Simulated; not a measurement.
# Which way do the moments of EuZn2As2 point?

Wanted: the anisotropy energy of EuZn2As2 on more than one mesh.

Program: an electronic-structure code. Level of theory: PBEsol with U = 6 eV on Eu f; plane-wave spin-polarised DFT, collinear, default PAW files, self-consistent single point. Results are calculated unless marked as measured.

**1. The starting structure**

It takes space group P-3m1 (No. 164, trigonal). Conventional cell: a = 4.207 Å, b = 4.207 Å, c = 7.088 Å, α = 90.00°, β = 90.00°, γ = 120.00°. Nearest to Eu lie 6 As at 3.08 Å. Zn has 4 As at 2.53 to 2.59 Å nearest. Nearest to As lie 4 Zn at 2.53 to 2.59 Å and 3 Eu at 3.08 Å. Farther neighbours are not listed.

**2. Self-consistent state**

The anisotropy is taken about the ferromagnetic state from the start «ferro +», the lowest with moments of 2 typed orders that finished; other orders were not tried. Wavevectors q are in fractions of the reciprocal vectors of the smallest cell of the crystal, not of the conventional one.

input.yaml

```yaml
crystal:
  lattice:
    - [4.2070070711, 0.0, 0.0]
    - [-2.1035035355, 3.6433749974, 0.0]
    - [0.0, 0.0, 7.0875974526]
  atoms:
    - { symbol: Eu, position: [0.0, 0.0, 0.0], spin: 7.0 }
    - { symbol: Zn, position: [0.66666667, 0.33333333, 0.36750673] }
    - { symbol: Zn, position: [0.33333333, 0.66666667, 0.63249327] }
    - { symbol: As, position: [0.66666667, 0.33333333, 0.73305313] }
    - { symbol: As, position: [0.33333333, 0.66666667, 0.26694687] }
magnetization:
  spin_polarized: true
kpoints:
  mp_grid: { grid: [10, 10, 6] }
hamiltonian:
  xc: pbesol
  hubbard: { sites: [{ species: Eu, l: f, u_eff: 6.0 }] }
scf:
  occupations: { method: fermi_dirac, width: 0.15 }
  lower_state_search: "off"
checkpoint:
  write: ground.run
  compress: false
  write_wavefunctions: false
  write_every: 100000
```

Run with:

```sh
> dft run input.yaml --threads 4 --pin off --max-ram 8192MiB --backend cpu --events-out ev --progress --plain --runs-dir out
```

Numbers of over 12 decimals in the logs are rounded to 6 here.

The log of the run:

```text
Eu: projections on atomic orbitals take those of the free atom [Kr 4d10] 4f7 5s2 5p6 5d0 6s2, of charge +0.00 (hamiltonian.pseudopotentials.projection_atoms); the dataset's partial waves leave at most 1.0e-3 of an orbital's norm unspanned inside its sphere
Zn: projections on atomic orbitals take those of the free atom [Ar] 3d10 4s2, of charge +0.00 (hamiltonian.pseudopotentials.projection_atoms); the dataset's partial waves leave at most 6.8e-7 of an orbital's norm unspanned inside its sphere
As: projections on atomic orbitals take those of the free atom [Ar] 3d10 4s2 4p3, of charge +0.00 (hamiltonian.pseudopotentials.projection_atoms); the dataset's partial waves leave at most 1.7e-6 of an orbital's norm unspanned inside its sphere
band count auto-derived: 48, from the close of a first SCF at 47 (N_el = 71.0; filled up to band 36; 47 by the electrons, moments and atoms)
Engine: dft, aarch64-unknown-linux-gnu
Pseudopotentials: kind: paw
Pseudopotential: Eu, paw, valence charge 17, recommended cutoff 420 eV (normal), Eu.paw
Pseudopotential: Zn, paw, valence charge 12, recommended cutoff 420 eV (normal), Zn.paw
Pseudopotential: As, paw, valence charge 15, recommended cutoff 420 eV (normal), As.paw
Functional definition: PBEsol
  exchange = pbesol_x
  correlation = pbesol_c
Crystal: 5 atoms, lattice volume = 108.637 Å³
Basis set: ecut = 420 eV, 2081 PW (Γ)
Bands: 47, of which v1, the nominal top of the filled ones, is band 36 counted from 1 (35 counted from 0)
Symmetry: 12 space group operations
Space group: P-3m1 (ITA 164), of the structure as read, at distance tolerance 4.8e-5 Å
Magnetic group: BNS 164.85 (UNI 1315), of the structure as read, at distance tolerance 4.8e-5 Å
k-points: 72 of 600
Non-local potential: Eu, projectors of the file, l = 0: 3, l = 1: 2, l = 2: 2, l = 3: 3
Non-local potential: Zn, projectors of the file, l = 0: 2, l = 1: 2, l = 2: 3, l = 3: 1
Non-local potential: As, projectors of the file, l = 0: 2, l = 1: 2, l = 2: 3, l = 3: 1
PAW form: soft (Blöchl's): semilocal exchange-correlation on the pseudo side does not see the compensation charge
PAW frozen core: Eu, regenerated for the run's functional, and the local potential with it (the file was generated under x = pbe(κ = 0.804, μ = 0.219515), c = pbe(β = 0.066725))
PAW frozen core: Zn, regenerated for the run's functional, and the local potential with it (the file was generated under x = pbe(κ = 0.804, μ = 0.219515), c = pbe(β = 0.066725))
PAW frozen core: As, regenerated for the run's functional, and the local potential with it (the file was generated under x = pbe(κ = 0.804, μ = 0.219515), c = pbe(β = 0.066725))
PAW one-centre angular grid: Eu, 590 points (default); XC on 64 Gauss nodes
PAW one-centre angular grid: Zn, 590 points (default); XC on 64 Gauss nodes
PAW one-centre angular grid: As, 590 points (default); XC on 64 Gauss nodes
Initial density: superposition of atomic densities (chi_scale 0.1, normalization cell)
Starting moments: Σ|m| = 7 μB on 1 of 5 sites
Initial wavefunctions: pseudopotential atomic-orbital guess
Functional: x = pbesol(κ = 0.804, μ = 0.123457), c = pbesol(β = 0.046)
SCF iter   1: F=—  HF=-24854.885206 eV  |F-HF|=—  |Δ(HF+E_count)|=         —  Δρ=1.97e-1 (↑1.97e-1 ↓1.50e-1)  dr2=8.34e0  dr2_m=2.95e1  M=7.043 μB ∫|m|=7.614 μB  β_m=1.00  ethr=3.10e-3  ⟨swp⟩=6.0  Hψ=26416  notcnv=0
preconditioner: auto → Kerker (q_TF=auto, 2.542 Å⁻¹)  [metal: Δε(μ)=0.087 eV  Ē_g=10.389 eV  σ=0.150 eV  W_gap=0.14  n_scr=34 (ndim 8)  ℏωp=24.9 eV  f_vac=0.010  D(μ)=0.35/eV (n_scr^D=0)]
spin=Collinear: Kerker preconditioning applied to the charge; magnetization (m = ρ↑ − ρ↓) channel mixes plain (no charge-response kernel on spin).
[...]
E_paw        = -13457.593765  (= ΣΔE_a)
  E_vpaw       = -557.359104  (= ΣTr[D̂ρ^β])
  E_aug_tail   = -0.000640  (compensation charges beyond the density's cutoff)
  E_ewald      = -7327.347093
  E_core_change = 4.114398  (= ΣΔE_core)
  E_smearing   = -0.019602  (= −TS)
  E_closure    = 0.000000  (closes the sum)
  Σ components = -24855.396938   (vs F -24855.396938, Δ=0.00e0)
--- Band table (eV; the first three rows and the last of 144) ---
  k-point 0 ↑: bands = [... 32 lower, 8.4266, 8.5119, 8.7474, 8.7474, 10.4345, 10.5598, 10.5598, 10.8333, ... 7 higher]
  k-point 1 ↑: bands = [... 32 lower, 8.4273, 8.5119, 8.8438, 8.8438, 9.7003, 10.3708, 10.3708, 10.6398, ... 7 higher]
  k-point 2 ↑: bands = [... 32 lower, 8.4291, 8.5119, 8.8639, 9.0793, 9.0793, 9.9837, 9.9837, 10.5487, ... 7 higher]
  k-point 71 ↓: bands = [... 32 lower, 12.3637, 12.4895, 14.4903, 14.7537, 14.8664, 15.2903, 16.0777, 16.5580, ... 7 higher]
Bands: 48, of which v1, the nominal top of the filled ones, is band 36 counted from 1 (35 counted from 0)
Initial density: handed on by an earlier stage of this run
Starting moments: Σ|m| = 7 μB on 1 of 5 sites; this step starts from the density that it was given
iter 1 solved again at ethr=1.99e-7 eV; its pass at ethr=3.10e-3 eV (dr2=1.41e-4 eV) is discarded
SCF iter   1: F=—  HF=-24855.396939 eV  |F-HF|=—  |Δ(HF+E_count)|=         —  Δρ=1.49e-6 (↑1.17e-6 ↓1.49e-6)  dr2=3.06e-8  dr2_m=5.10e-10  M=6.997 μB ∫|m|=7.192 μB  β_m=0.30  ethr=1.99e-7  ⟨swp⟩=3.4  Hψ=46582  notcnv=0
eigensolver tolerance schedule: the retry pair's looser diagonalisation over-reported the residual by 4608.64 of it (diagonalisation noise at 0.42 of the residual, at the tolerance the schedule requests for it); recorded, not acted on — ethr = c·dr2/N_el stays at c = 1.0e-1
preconditioner: auto → Kerker (q_TF=auto, 2.542 Å⁻¹)  [metal: Δε(μ)=0.076 eV  Ē_g=12.134 eV  σ=0.150 eV  W_gap=0.13  n_scr=34 (ndim 8)  ℏωp=24.9 eV  f_vac=0.026  D(μ)=0.22/eV (n_scr^D=0)]
spin=Collinear: Kerker preconditioning applied to the charge; magnetization (m = ρ↑ − ρ↓) channel mixes plain (no charge-response kernel on spin).
SCF iter   2: F=—  HF=-24855.396938 eV  |F-HF|=—  |Δ(HF+E_count)|=   1.97e-7  Δρ=1.25e-6 (↑9.76e-7 ↓1.25e-6)  dr2=2.14e-8  dr2_m=4.02e-10  M=6.997 μB ∫|m|=7.192 μB  β_m=0.65  ethr=4.31e-11  ⟨swp⟩=8.2  Hψ=28825  notcnv=0
SCF iter   3: F=-24855.396938 eV  HF=-24855.396938 eV  |F-HF|=3.81e-9  |Δ(HF+E_count)|=  2.04e-10  Δρ=9.51e-7 (↑9.51e-7 ↓6.87e-7)  dr2=5.49e-9  dr2_m=1.03e-10  M=6.997 μB ∫|m|=7.192 μB  ethr=3.02e-11  ⟨swp⟩=1.5  Hψ=19676  notcnv=0
SCF 2 converged in 3 iterations: F = -24855.396938 eV  dr2 = 5.49e-9
SCF converged after 22 iterations (19 of them on 47 bands)
Magnetization: 6.9971 μB (38.9986 up, 32.0014 down)
Absolute magnetization: 7.1903 μB (∫|ρ↑−ρ↓|, with the PAW one-centre terms)
Spin contamination: 0.0291 ħ² per cell (⟨S²⟩ above its minimum at these occupations)
Per-site moments (μB) at R_I (Å): [(6.882104, 1.270028), (-0.00595499, 1.044172), (-0.00595499, 1.044172), (-0.027177, 1.044172), (-0.027177, 1.044172)]
Free energy (F): -24855.396938 eV
Harris-Foulkes:  -24855.396938 eV  (|F-HF|=3.81e-9)
Internal energy: -24855.377336 eV  (E = F + TS)
E sigma→0 (E₀):  -24855.387137 eV
Entropy (-TS):   -0.019603 eV (-3.921 meV/atom)
Fermi energy:    10.490774 eV
--- Per-component energies (eV) ---
  E_band       = -391.524168
  E_kinetic    = 822.049216
  E_local      = -8788.015224  (includes V_loc(G=0)·N_el)
  E_nonlocal   = 373.954291
  E_hartree    = 4122.756421
  E_xc         = -605.434839
  E_vxc        = -467.004863  (∫ρ·V_xc dr)
  E_hubbard    = 0.140416  (on-site DFT+U / exact-exchange correction)
  E_vhub       = -20.662200  (the Hubbard potential's part of the band-sum identity)
  E_paw        = -13457.594282  (= ΣΔE_a)
  E_vpaw       = -557.359149  (= ΣTr[D̂ρ^β])
  E_aug_tail   = -0.000640  (compensation charges beyond the density's cutoff)
  E_ewald      = -7327.347093
  E_core_change = 4.114398  (= ΣΔE_core)
  E_smearing   = -0.019603  (= −TS)
  E_closure    = 0.000000  (closes the sum)
  Σ components = -24855.396938   (vs F -24855.396938, Δ=0.00e0)
--- Band table (eV; the first three rows and the last of 144) ---
  k-point 0 ↑: bands = [... 32 lower, 8.4269, 8.5121, 8.7474, 8.7474, 10.4345, 10.5598, 10.5598, 10.8333, ... 8 higher]
  k-point 1 ↑: bands = [... 32 lower, 8.4275, 8.5121, 8.8438, 8.8438, 9.7003, 10.3709, 10.3709, 10.6398, ... 8 higher]
  k-point 2 ↑: bands = [... 32 lower, 8.4293, 8.5121, 8.8640, 9.0794, 9.0794, 9.9838, 9.9838, 10.5487, ... 8 higher]
  k-point 71 ↓: bands = [... 32 lower, 12.3637, 12.4895, 14.4903, 14.7537, 14.8664, 15.2903, 16.0777, 16.5580, ... 8 higher]
Occupation matrices written to <dir>
```

The job ended after 34 s (4 threads of Arm Neoverse V2, shared host; peak memory 0.94 GiB).

Reading the cycles: dr2 is the Hartree energy of the density residual (eV), the measure of convergence; HF is the Harris–Foulkes estimate of the energy, which meets the free energy F at convergence.

Site moment by atom:

```
atom  site moment (μB)
 Eu1              6.88
 Zn2             -0.01
 Zn3             -0.01
 As4             -0.03
 As5             -0.03
```

**3. Anisotropy on a 6×6×4 mesh**

Without spin–orbit coupling the computed energy does not depend on the moments' direction. This run adds it in second variation and turns the moments along several directions.

input.yaml, the sections that differ from step 2:

```yaml
crystal:
  lattice:
    - [4.2070070711, 0.0, 0.0]
    - [-2.1035035355, 3.6433749974, 0.0]
    - [0.0, 0.0, 7.0875974526]
  atoms:
    - { symbol: Eu, position: [0.0, 0.0, 0.0], spin: 6.9 }
    - { symbol: Zn, position: [0.66666667, 0.33333333, 0.36750673] }
    - { symbol: Zn, position: [0.33333333, 0.66666667, 0.63249327] }
    - { symbol: As, position: [0.66666667, 0.33333333, 0.73305313] }
    - { symbol: As, position: [0.33333333, 0.66666667, 0.26694687] }
output:
  eigenstates:
    nscf_kmesh: { grid: [6, 6, 4] }
    top_band: c108
    magnetocrystalline_anisotropy: {}
checkpoint:
  read: ground.run
# magnetization, kpoints, hamiltonian, scf: as in step 2
```

The log of the run:

```text
Warning: checkpoint.read: spin seed differs: saved …, current …; the loaded state replaces the seed-built initial guess (but the starting_ns of a DFT+U solve that opens without the state's occupation matrices), so the run may converge into the producing seed's basin, or, where the symmetry group that follows from this deck's starting moments and starting_ns does not hold the saved magnetisation, lose that magnetisation at its first build. Where atoms have moved since the state was saved, this difference can also decide whether moments are moved with them. A self-consistent run of this deck without the state starts from its starting moments and, under a DFT+U term, its starting_ns
[...]
band count auto-derived: 48 (N_el = 71.0; filled up to band 36; 47 by the electrons, moments and atoms)
[...]
Crystal: 5 atoms, lattice volume = 108.637 Å³
Basis set: ecut = 420 eV, 2081 PW (Γ)
Bands: 48, of which v1, the nominal top of the filled ones, is band 36 counted from 1 (35 counted from 0)
[... 1 set-up line left out ...]
[...]
k-points: 72 of 600
[...]
Stability of the state it starts from, as read at its close in the collinear treatment: not read negative (Ritz values of 1 − χ₀K, real part plus size of imaginary part, from 0.90 to 0.91, by the mixing steps of its first SCF, on fewer bands, under the symmetry group of the SCF that read it); its run was given moments
[...]
SCF iter   3: F=-24855.396938 eV  HF=-24855.396938 eV  |F-HF|=1.07e-9  |Δ(HF+E_count)|=  5.82e-11  Δρ=3.54e-7 (↑3.54e-7 ↓3.40e-7)  dr2=2.38e-9  dr2_m=7.98e-12  M=6.997 μB ∫|m|=7.192 μB  ethr=4.83e-12  ⟨swp⟩=1.2  Hψ=14582  notcnv=0
SCF 1 converged in 3 iterations: F = -24855.396938 eV  dr2 = 2.38e-9
[...]
NSCF: frozen V_eff on 24 k-points
Magnetocrystalline anisotropy: 0 of 24 k-points coupled
Magnetocrystalline anisotropy: 24 of 24 k-points coupled
WARN: output.eigenstates.magnetocrystalline_anisotropy: its error can be most of it. The directions' energies differ by 1.24e-4 eV, and taking the induced magnetisation to first order in the spin–orbit coupling leaves an estimated error of 1.05e-4 eV. Compare self-consistent runs with magnetization.spin_orbit
SCF converged after 3 iterations
Magnetization: 6.9971 μB (38.9986 up, 32.0014 down)
Absolute magnetization: 7.1903 μB (∫|ρ↑−ρ↓|, with the PAW one-centre terms)
[...]
Per-site moments (μB) at R_I (Å): [(6.882105, 1.270028), (-0.0059553, 1.044172), (-0.0059553, 1.044172), (-0.027176, 1.044172), (-0.027176, 1.044172)]
Free energy (F): -24855.396938 eV
[...]
Internal energy: -24855.377336 eV  (E = F + TS)
E sigma→0 (E₀):  -24855.387137 eV
Entropy (-TS):   -0.019603 eV (-3.921 meV/atom)
Fermi energy:    10.490773 eV
[...]
--- Band table (eV; the first three rows and the last of 144) ---
  k-point 0 ↑: bands = [... 32 lower, 8.4268, 8.5121, 8.7474, 8.7474, 10.4345, 10.5598, 10.5598, 10.8333, ... 8 higher]
  k-point 1 ↑: bands = [... 32 lower, 8.4275, 8.5121, 8.8438, 8.8438, 9.7003, 10.3709, 10.3709, 10.6398, ... 8 higher]
  k-point 2 ↑: bands = [... 32 lower, 8.4293, 8.5121, 8.8640, 9.0794, 9.0794, 9.9838, 9.9838, 10.5487, ... 8 higher]
  k-point 71 ↓: bands = [... 32 lower, 12.3637, 12.4895, 14.4903, 14.7537, 14.8664, 15.2903, 16.0777, 16.5580, ... 8 higher]
Occupation matrices written to <dir>
```

Run time: 76 s. Hardware: 4 threads; peak memory 1 GiB; 4.9 min of CPU time.

Read from the output:

```yaml
free_energy: -24855.3969 eV
magnetization: 6.997 μB
symmetry_operations: 12
final_state: ferromagnetic
electrons_in_the_hubbard_shells: 6.981 electrons
kernel_scale: 1.006
goldstone_residual: 0.007952
uniaxial_constants_k1_k2: -0.1153, -0.008664 meV
k1_k2_by_tetrahedra: -0.02938, 0.06235 meV
```

Force theorem, second variation; meV a cell from the first direction. Anisotropy, by row:

| x | y | z | energy (meV) | energy tetrahedra (meV) | beyond first order (meV) | on atom Eu1 (meV) | on atom Zn2 (meV) | on atom Zn3 (meV) | on atom As4 (meV) | on atom As5 (meV) |
| --- | --- | --- | --- | --- | --- | --- | --- | --- | --- | --- |
| 0 | 0 | 1 | 0 | 0 | 0.1048 | 0 | 0 | 0 | 0 | 0 |
| 1 | 0 | 0 | -0.124 | 0.03318 | 0.1037 | -0.07706 | -0.003065 | -0.003065 | -0.01756 | -0.01756 |
| 0.866 | 0.5 | 0 | -0.124 | 0.03276 | 0.1037 | -0.07706 | -0.003065 | -0.003065 | -0.01757 | -0.01757 |
| 0.7071 | 0 | 0.7071 | -0.05982 | 9.25e-4 | 0.1033 | -0.03666 | -0.001458 | -0.001458 | -0.008255 | -0.008255 |
| 0.6124 | 0.3535 | 0.7071 | -0.06119 | -4.05e-4 | 0.1036 | -0.03771 | -0.001484 | -0.001484 | -0.008645 | -0.008645 |

Energies count from the first direction. A cell here is the cell of the run, with 5 atoms. «Beyond first order» is the run's estimate of what its approximation leaves out. The last columns give the parts found on single atoms, which need not add up to the whole.

The directions spread over 0.124 meV a cell, the easiest of those tried, (1.00, 0.00, 0.00), lying 90° from the conventional c axis. The largest of the run's measures of uncertainty (scatter between sub-meshes where computed, gap between the sums, terms beyond first order) is 0.157 meV.

**4. Anisotropy on a 14×14×8 mesh**

Differences of this size are sensitive to the sampling, so the pass is repeated on another mesh.

Changes to input.yaml since step 3:

```diff
@@ -23,3 +23,3 @@
   eigenstates:
-    nscf_kmesh: { grid: [6, 6, 4] }
+    nscf_kmesh: { grid: [14, 14, 8] }
     top_band: c108
```

The log of the run:

```text
[...]
Crystal: 5 atoms, lattice volume = 108.637 Å³
Basis set: ecut = 420 eV, 2081 PW (Γ)
Bands: 48, of which v1, the nominal top of the filled ones, is band 36 counted from 1 (35 counted from 0)
[... 1 set-up line left out ...]
[...]
k-points: 72 of 600
[...]
SCF iter   3: F=-24855.396938 eV  HF=-24855.396938 eV  |F-HF|=1.07e-9  |Δ(HF+E_count)|=  5.82e-11  Δρ=3.54e-7 (↑3.54e-7 ↓3.40e-7)  dr2=2.38e-9  dr2_m=7.98e-12  M=6.997 μB ∫|m|=7.192 μB  ethr=4.83e-12  ⟨swp⟩=1.2  Hψ=14582  notcnv=0
SCF 1 converged in 3 iterations: F = -24855.396938 eV  dr2 = 2.38e-9
[...]
Magnetocrystalline anisotropy: 0 of 168 k-points coupled
Magnetocrystalline anisotropy: 45 of 168 k-points coupled
[...]
Magnetocrystalline anisotropy: 168 of 168 k-points coupled
[...]
SCF converged after 3 iterations
Magnetization: 6.9971 μB (38.9986 up, 32.0014 down)
Absolute magnetization: 7.1903 μB (∫|ρ↑−ρ↓|, with the PAW one-centre terms)
[...]
Per-site moments (μB) at R_I (Å): [(6.882105, 1.270028), (-0.0059553, 1.044172), (-0.0059553, 1.044172), (-0.027176, 1.044172), (-0.027176, 1.044172)]
Free energy (F): -24855.396938 eV
[...]
Internal energy: -24855.377336 eV  (E = F + TS)
E sigma→0 (E₀):  -24855.387137 eV
Entropy (-TS):   -0.019603 eV (-3.921 meV/atom)
Fermi energy:    10.490773 eV
[...]
--- Band table (eV; the first three rows and the last of 144) ---
  k-point 0 ↑: bands = [... 32 lower, 8.4268, 8.5121, 8.7474, 8.7474, 10.4345, 10.5598, 10.5598, 10.8333, ... 8 higher]
  k-point 1 ↑: bands = [... 32 lower, 8.4275, 8.5121, 8.8438, 8.8438, 9.7003, 10.3709, 10.3709, 10.6398, ... 8 higher]
  k-point 2 ↑: bands = [... 32 lower, 8.4293, 8.5121, 8.8640, 9.0794, 9.0794, 9.9838, 9.9838, 10.5487, ... 8 higher]
  k-point 71 ↓: bands = [... 32 lower, 12.3637, 12.4895, 14.4903, 14.7537, 14.8664, 15.2903, 16.0777, 16.5580, ... 8 higher]
Occupation matrices written to <dir>
```

Elapsed: 3.1 min, on 4 threads; peak memory 2.7 GiB.

This step gave:

| Quantity | Value |
| --- | --- |
| free energy | -24855.3969 eV |
| magnetization | 6.997 μB |
| symmetry operations | 12 |
| final state | ferromagnetic |
| electrons in the Hubbard shells | 6.981 electrons |
| kernel scale | 1.006 |
| Goldstone residual | 0.008090 |
| uniaxial constants K1, K2 | -0.08961, -0.007808 meV |
| K1, K2 by tetrahedra | -0.08241, -0.009766 meV |

Force theorem, second variation; meV a cell from the first direction. Anisotropy, by row:

```csv
x,y,z,energy (meV),energy tetrahedra (meV),beyond first order (meV),spread (meV),spread tetrahedra (meV),on atom Eu1 (meV),on atom Zn2 (meV),on atom Zn3 (meV),on atom As4 (meV),on atom As5 (meV)
0,0,1,0,0,0.1044,0,0,0,0,0,0,0
1,0,0,-0.09741,-0.09218,0.1034,0.03584,0.08565,-0.06434,-0.004133,-0.004133,-0.01035,-0.01035
0.866,0.5,0,-0.09742,-0.09219,0.1034,0.03647,0.0851,-0.06434,-0.004133,-0.004133,-0.01035,-0.01035
0.7071,0,0.7071,-0.04676,-0.04365,0.1032,0.02085,0.02996,-0.03024,-0.002005,-0.002005,-0.004807,-0.004807
0.6124,0.3535,0.7071,-0.04783,-0.0445,0.1033,0.01774,0.02965,-0.03111,-0.002027,-0.002027,-0.005094,-0.005094
```

The directions spread over 0.0974 meV a cell, the easiest of those tried, (0.87, 0.50, 0.00), lying 90° from the conventional c axis. The largest of the run's measures of uncertainty (scatter between sub-meshes where computed, gap between the sums, terms beyond first order) is 0.104 meV.

**5. Convergence**

```
   mesh  range of energies (meV a cell)  easiest, from c (°)     time
  6×6×4                           0.124                   90     76 s
14×14×8                          0.0974                   90  3.1 min
```

**6. Outcome**

```
spread of the directions' energies : 0.0974 meV a cell
largest measure of uncertainty     : 0.104 meV
```

In words: The easy direction is not determined: the directions spread over 0.0974 meV a cell, while its error estimate, its scatter between sub-meshes or the gap between its two sums reaches 0.104 meV. Between the last two meshes the direction of the smeared sum stays and the size goes from 0.124 to 0.0974 meV, so the size is not converged. The sum by tetrahedra picks another easy direction than the smeared sum on 6×6×4.

To bear in mind: The dipole–dipole energy is not included. The cell is a computed entry of a database, at its computed volume; whether it is the phase that this substance takes at low temperature was not checked, so the results belong to this structure alone. The program's own search for lower states was off in the run that this rests on. The 4f shell is half filled, so it carries no orbital moment to first order.

[Logs and program files are shortened in this print: banners, set-up blocks, solver, clock and traceback lines can be left out without a mark of their own.]

[Logs are printed without paths, hosts, clocks, repeated set-up lines and the standing remarks that a program may print on its own settings, such as how far it seeks lower states.]

[Hosts, paths, dates, database ids (printed as entryN), source tags and the programs' standing remarks are cut or masked in the printed files.]

[Where a cell is said to come from a database of computed structures, the database is the Materials Project.]
